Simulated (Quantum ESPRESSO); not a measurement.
## FeAgO2: which magnetic order is lowest

Wanted: the moments of FeAgO2 and the energy of each order that was tried.

Calculated with Quantum ESPRESSO 7.5; PBEsol; plane waves with GBRV 1.5 PBEsol potentials, no spin-orbit coupling.

## Step 1: Starting point

The structure is trigonal, space group R-3m (No. 166). Conventional cell: a = 3.039 Å, b = 3.039 Å, c = 18.590 Å, α = 90.00°, β = 90.00°, γ = 120.00°. Nearest to Fe lie 6 O at 2.04 Å. Ag has 2 O at 2.07 Å nearest. Nearest to O lie 3 Fe at 2.04 Å and 1 Ag at 2.07 Å. Farther neighbours and most contacts between anions are not listed.

The cell comes from the Crystallography Open Database.

## Step 2: Run 1 (ferro +)

The signs are those of the starting moments on the seeded atoms, the atoms that are given a moment.

The input, pw.in:

```
&CONTROL
  calculation = 'scf'
  prefix = 'pwscf'
  outdir = './tmp'
  pseudo_dir = './pseudo'
  disk_io = 'nowf'
/
&SYSTEM
  ibrav = 0
  celldm(1) = 8
  nat = 4
  ntyp = 3
  ecutwfc = 40
  ecutrho = 280
  nbnd = 34
  occupations = 'smearing'
  smearing = 'fd'
  degauss = 0.00367493
  nspin = 2
  starting_magnetization(1) = 0.25
  starting_magnetization(2) = 0
  starting_magnetization(3) = 0
/
&ELECTRONS
  conv_thr = 8d-09
  electron_maxstep = 150
  mixing_beta = 0.3
/
ATOMIC_SPECIES
Fe     55.8450 fe_pbesol_v1.5.uspp.F.UPF
Ag    107.8682 ag_pbesol_v1.4.uspp.F.UPF
O      15.9990 o_pbesol_v1.2.uspp.F.UPF
CELL_PARAMETERS alat
   0.3589416665844    0.2072350678147    1.4637503607076
  -0.3589416665844    0.2072350678147    1.4637503607076
   0.0000000000000   -0.4144701356531    1.4637503607076
ATOMIC_POSITIONS crystal
Fe      0.5000000000    0.5000000000    0.5000000000
Ag      0.0000000000    0.0000000000    0.0000000000
O       0.1112000000    0.1112000000    0.1112000000
O       0.8888000000    0.8888000000    0.8888000000
K_POINTS automatic
8 8 8 0 0 0
```

On the command line:

```bash
$ OMP_NUM_THREADS=1 mpirun -n 4 pw.x -nk 4 -in pw.in > pw.out
```

Output:

```text
Program PWSCF v.7.5 starts

     Message from routine setup:
     using ibrav=0 with symmetry is DISCOURAGED, use correct ibrav instead

     K-points division:     npool     =       4
     Subspace diagonalization in iterative solution of the eigenvalue problem:

     G-vector sticks info
     --------------------
     sticks:   dense  smooth     PW     G-vecs:    dense   smooth      PW
     Sum        1513     865    297                26475    11465    2301

     Using Slab Decomposition

     bravais-lattice index     =            0
     lattice parameter (alat)  =       8.0000  a.u.
     unit-cell volume          =     334.4840 (a.u.)^3
     number of atoms/cell      =            4
     number of atomic types    =            3
     number of electrons       =        47.00
     number of Kohn-Sham states=           34
     kinetic-energy cutoff     =      40.0000  Ry
     charge density cutoff     =     280.0000  Ry
     scf convergence threshold =      8.0E-09
     mixing beta               =       0.3000
     number of iterations used =            8  plain     mixing
     Exchange-correlation= SLA  PW   PSX  PSC
                           (   1   4  10   8   0   0   0)

     celldm(1)=   8.000000  celldm(2)=   0.000000  celldm(3)=   0.000000
     celldm(4)=   0.000000  celldm(5)=   0.000000  celldm(6)=   0.000000

     crystal axes: (cart. coord. in units of alat)
               a(1) = (   0.358942   0.207235   1.463750 )
               a(2) = (  -0.358942   0.207235   1.463750 )
               a(3) = (   0.000000  -0.414470   1.463750 )

     reciprocal axes: (cart. coord. in units 2 pi/alat)
               b(1) = (  1.392984  0.804240  0.227726 )
               b(2) = ( -1.392984  0.804240  0.227726 )
               b(3) = (  0.000000 -1.608479  0.227726 )

     PseudoPot. # 1 for Fe read from file:
     fe_pbesol_v1.5.uspp.F.UPF
     Pseudo is Ultrasoft + core correction, Zval = 16.0
     Generated by new atomic code, or converted to UPF format
     Using radial grid of  861 points,  6 beta functions with:
                l(1) =   0
                l(2) =   0
                l(3) =   1
                l(4) =   1
                l(5) =   2
                l(6) =   2
     Q(r) pseudized with  8 coefficients,  rinner =    1.000   1.000   1.000
                                                       1.000   1.000

     PseudoPot. # 2 for Ag read from file:
     ag_pbesol_v1.4.uspp.F.UPF
     Pseudo is Ultrasoft + core correction, Zval = 19.0
     Generated by new atomic code, or converted to UPF format
     Using radial grid of  887 points,  6 beta functions with:
                l(1) =   0
                l(2) =   0
                l(3) =   1
                l(4) =   1
                l(5) =   2
                l(6) =   2
     Q(r) pseudized with  6 coefficients,  rinner =    1.300   1.300   1.300
                                                       1.300   1.300

     PseudoPot. # 3 for O  read from file:
     o_pbesol_v1.2.uspp.F.UPF
     Pseudo is Ultrasoft + core correction, Zval =  6.0
     Generated by new atomic code, or converted to UPF format
     Using radial grid of  737 points,  5 beta functions with:
                l(1) =   0
                l(2) =   0
                l(3) =   1
                l(4) =   1
                l(5) =   2
     Q(r) pseudized with  8 coefficients,  rinner =    0.900   0.900   0.900
                                                       0.900   0.900

     atomic species   valence    mass     pseudopotential
     Fe               16.00    55.84500     Fe( 1.00)
     Ag               19.00   107.86820     Ag( 1.00)
     O                 6.00    15.99900     O ( 1.00)

     Starting magnetic structure
     atomic species   magnetization
     Fe              0.250
     Ag              0.000
     O               0.000

     12 Sym. Ops., with inversion, found

   Cartesian axes

     site n.     atom                  positions (alat units)
         1        Fe     tau(   1) = (   0.0000000  -0.0000000   2.1956255  )
         2        Ag     tau(   2) = (   0.0000000   0.0000000   0.0000000  )
         3        O      tau(   3) = (  -0.0000000  -0.0000000   0.4883071  )
         4        O      tau(   4) = (  -0.0000000  -0.0000000   3.9029440  )

     number of k points=    65  Fermi-Dirac smearing, width (Ry)=  0.0037
                       cart. coord. in units 2pi/alat
        k(    1) = (   0.0000000   0.0000000   0.0000000), wk =   0.0019531
        k(    2) = (   0.0000000  -0.2010599   0.0284657), wk =   0.0117188
        k(    3) = (   0.0000000  -0.4021198   0.0569314), wk =   0.0117188
        k(    4) = (   0.0000000  -0.6031798   0.0853971), wk =   0.0117188
        k(    5) = (   0.0000000   0.8042397  -0.1138628), wk =   0.0058594
        [... 60 further k-points ...]

     Dense  grid:    26475 G-vectors     FFT dimensions: (  72,  72,  72)

     Smooth grid:    11465 G-vectors     FFT dimensions: (  50,  50,  50)

     Check: negative core charge=   -0.000025
     Generating pointlists ...
     new r_m :   0.1983 (alat units)  1.5864 (a.u.) for type    1
     new r_m :   0.2014 (alat units)  1.6114 (a.u.) for type    2
     new r_m :   0.1983 (alat units)  1.5864 (a.u.) for type    3

     Initial potential from superposition of free atoms

     starting charge      45.4999, renormalised to      47.0000
     Starting wfcs are   34 randomized atomic wfcs

     Self-consistent Calculation

     iteration #  1     ecut=    40.00 Ry     beta= 0.30
     Davidson diagonalization with overlap
     ethr =  1.00E-02,  avg # of iterations =  5.4

     total energy              =    -592.34349429 Ry
     estimated scf accuracy    <      41.77203904 Ry

     total magnetization       =     0.15 Bohr mag/cell
     absolute magnetization    =     0.45 Bohr mag/cell

     iteration #  2     ecut=    40.00 Ry     beta= 0.30
     Davidson diagonalization with overlap
     ethr =  1.00E-02,  avg # of iterations =  4.4

     total energy              =    -606.62369242 Ry
     estimated scf accuracy    <      98.36229496 Ry

     total magnetization       =     0.09 Bohr mag/cell
     absolute magnetization    =     0.14 Bohr mag/cell

     iteration #  3     ecut=    40.00 Ry     beta= 0.30
     Davidson diagonalization with overlap
     ethr =  1.00E-02,  avg # of iterations =  4.3

     total energy              =    -609.50994232 Ry
     estimated scf accuracy    <      12.29041472 Ry

     total magnetization       =     2.54 Bohr mag/cell
     absolute magnetization    =     2.60 Bohr mag/cell

     [... further iterations left out ...]

     iteration # 19     ecut=    40.00 Ry     beta= 0.30
     Davidson diagonalization with overlap
     ethr =  9.15E-08,  avg # of iterations =  1.6

     total energy              =    -610.14192292 Ry
     estimated scf accuracy    <       0.00000142 Ry

     total magnetization       =     4.73 Bohr mag/cell
     absolute magnetization    =     4.74 Bohr mag/cell

     iteration # 20     ecut=    40.00 Ry     beta= 0.30
     Davidson diagonalization with overlap
     ethr =  3.02E-09,  avg # of iterations =  2.0

     total energy              =    -610.14192312 Ry
     estimated scf accuracy    <       0.00000020 Ry

     total magnetization       =     4.73 Bohr mag/cell
     absolute magnetization    =     4.73 Bohr mag/cell

     iteration # 21     ecut=    40.00 Ry     beta= 0.30
     Davidson diagonalization with overlap
     ethr =  4.34E-10,  avg # of iterations =  2.0

     total energy              =    -610.14192334 Ry
     estimated scf accuracy    <       0.00000007 Ry

     total magnetization       =     4.73 Bohr mag/cell
     absolute magnetization    =     4.73 Bohr mag/cell

     iteration # 22     ecut=    40.00 Ry     beta= 0.30
     Davidson diagonalization with overlap
     ethr =  1.46E-10,  avg # of iterations =  2.0

     Magnetic moment per site  (integrated on atomic sphere of radius R)
     atom   1 (R=0.198)  charge= 13.1459  magn=  3.6850
     atom   2 (R=0.201)  charge= 15.3436  magn=  0.0506
     atom   3 (R=0.198)  charge=  5.5347  magn=  0.2919
     atom   4 (R=0.198)  charge=  5.5347  magn=  0.2919

     End of self-consistent calculation

     Number of k-points >= 100: set verbosity='high' to print the bands.

     the Fermi energy is    11.7622 ev

!    total energy              =    -610.14192339 Ry
     estimated scf accuracy    <          6.9E-10 Ry
     smearing contrib. (-TS)   =      -0.00154724 Ry
     internal energy E=F+TS    =    -610.14037615 Ry

     The total energy is F=E-TS. E is the sum of the following terms:
     one-electron contribution =    -318.68355161 Ry
     hartree contribution      =     180.55792351 Ry
     xc contribution           =     -71.94304120 Ry
     ewald contribution        =    -400.07170684 Ry

     total magnetization       =     4.73 Bohr mag/cell
     absolute magnetization    =     4.73 Bohr mag/cell

     convergence has been achieved in  22 iterations

=------------------------------------------------------------------------------=
   JOB DONE.
=------------------------------------------------------------------------------=
```

It took 2.8 min on 4 MPI ranks of Arm Neoverse V2, shared host; peak memory 0.54 GiB; 11 min of CPU time.

Spin moment in the atom's sphere by atom:

```
atom  spin moment in the atom's sphere (μB)
 Fe1                                   3.69
 Ag2                                   0.05
  O3                                   0.29
  O4                                   0.29
```

Read from the output:

```
smearing term TS       : 0.02105 eV
magnetization          : 4.729 μB
absolute magnetization : 4.732 μB
final state            : ferromagnetic
```

Spin density in the ac plane of the conventional cell at fractional y = 0.000, with atoms of Fe and Ag and O within 0.2 Å of it.

Ten even steps from '_' (0.0 e/Å³) to '@' (5.3 e/Å³), each cell a mean:
```
____________________________
____________________________
____________________________
____________________________
____________________________
____________________________
____________________________
____________________________
____________________________
____________________________
____________________________
@@##--________________..--%%
**==..__________________::++
____________________________
____________________________
____________________________
____________________________
____________________________
____________________________
____________________________
____________________________
____________________________
____________________________
____________________________
```
Columns run along a (3.0 Å), rows up along c (18.6 Å), edges of the conventional cell, whose origin can differ from the input's. Atoms in or near the plane, at fractional coordinates: Fe at (0.00, 0.50), Ag at (0.00, 0.00), O at (0.00, 0.11), O at (0.00, 0.89).

Valence density in the ac plane of the conventional cell at fractional y = 0.000, with atoms of Fe and Ag and O within 0.2 Å of it. It is the smooth field of the valence electrons, not physical close to the nuclei.

Ten steps, logarithmic in the rise over the least value, from '_' (0 e/Å³) to '@' (14 e/Å³), each cell a mean:
```
%%%%##++--::..__..::==**%%%%
====--::..__________..::--==
%%##**==::....__..::--++**##
++====--::::::::::::::--==++
______..::::------::....____
________..::::::::::..______
__________..........________
____....::----==----::....__
______..::::------::....____
__________..........________
::::::..::::::::::::....::::
@@@@%%++::::::::::::--++%%@@
@@%%##==::::::::::::--++##@@
..........::::::::::........
__________..........________
____....::----==----::....__
______..::::------::....____
__________..........________
______....::----::::..______
........::::------::........
****++--::::::::::::::==++**
####**==::..____....--++**##
====--::..________....::--==
@@@@%%**==::......::==##%%@@
```
Columns run along a (3.0 Å), rows up along c (18.6 Å), edges of the conventional cell, whose origin can differ from the input's. Atoms in or near the plane, at fractional coordinates: Fe at (0.00, 0.50), Ag at (0.00, 0.00), O at (0.00, 0.11), O at (0.00, 0.89).

(Continued in part 2 of 2.)

[Logs and program files are shortened in this print: banners, set-up blocks, solver, clock and traceback lines can be left out without a mark of their own.]

[Logs are printed without paths, hosts, clocks, repeated set-up lines and the standing remarks that a program may print on its own settings, such as how far it seeks lower states.]

[Hosts, paths, dates, database ids (printed as entryN), source tags and the programs' standing remarks are cut or masked in the printed files.]

[Where a cell is said to come from a database of computed structures, the database is the Materials Project.]
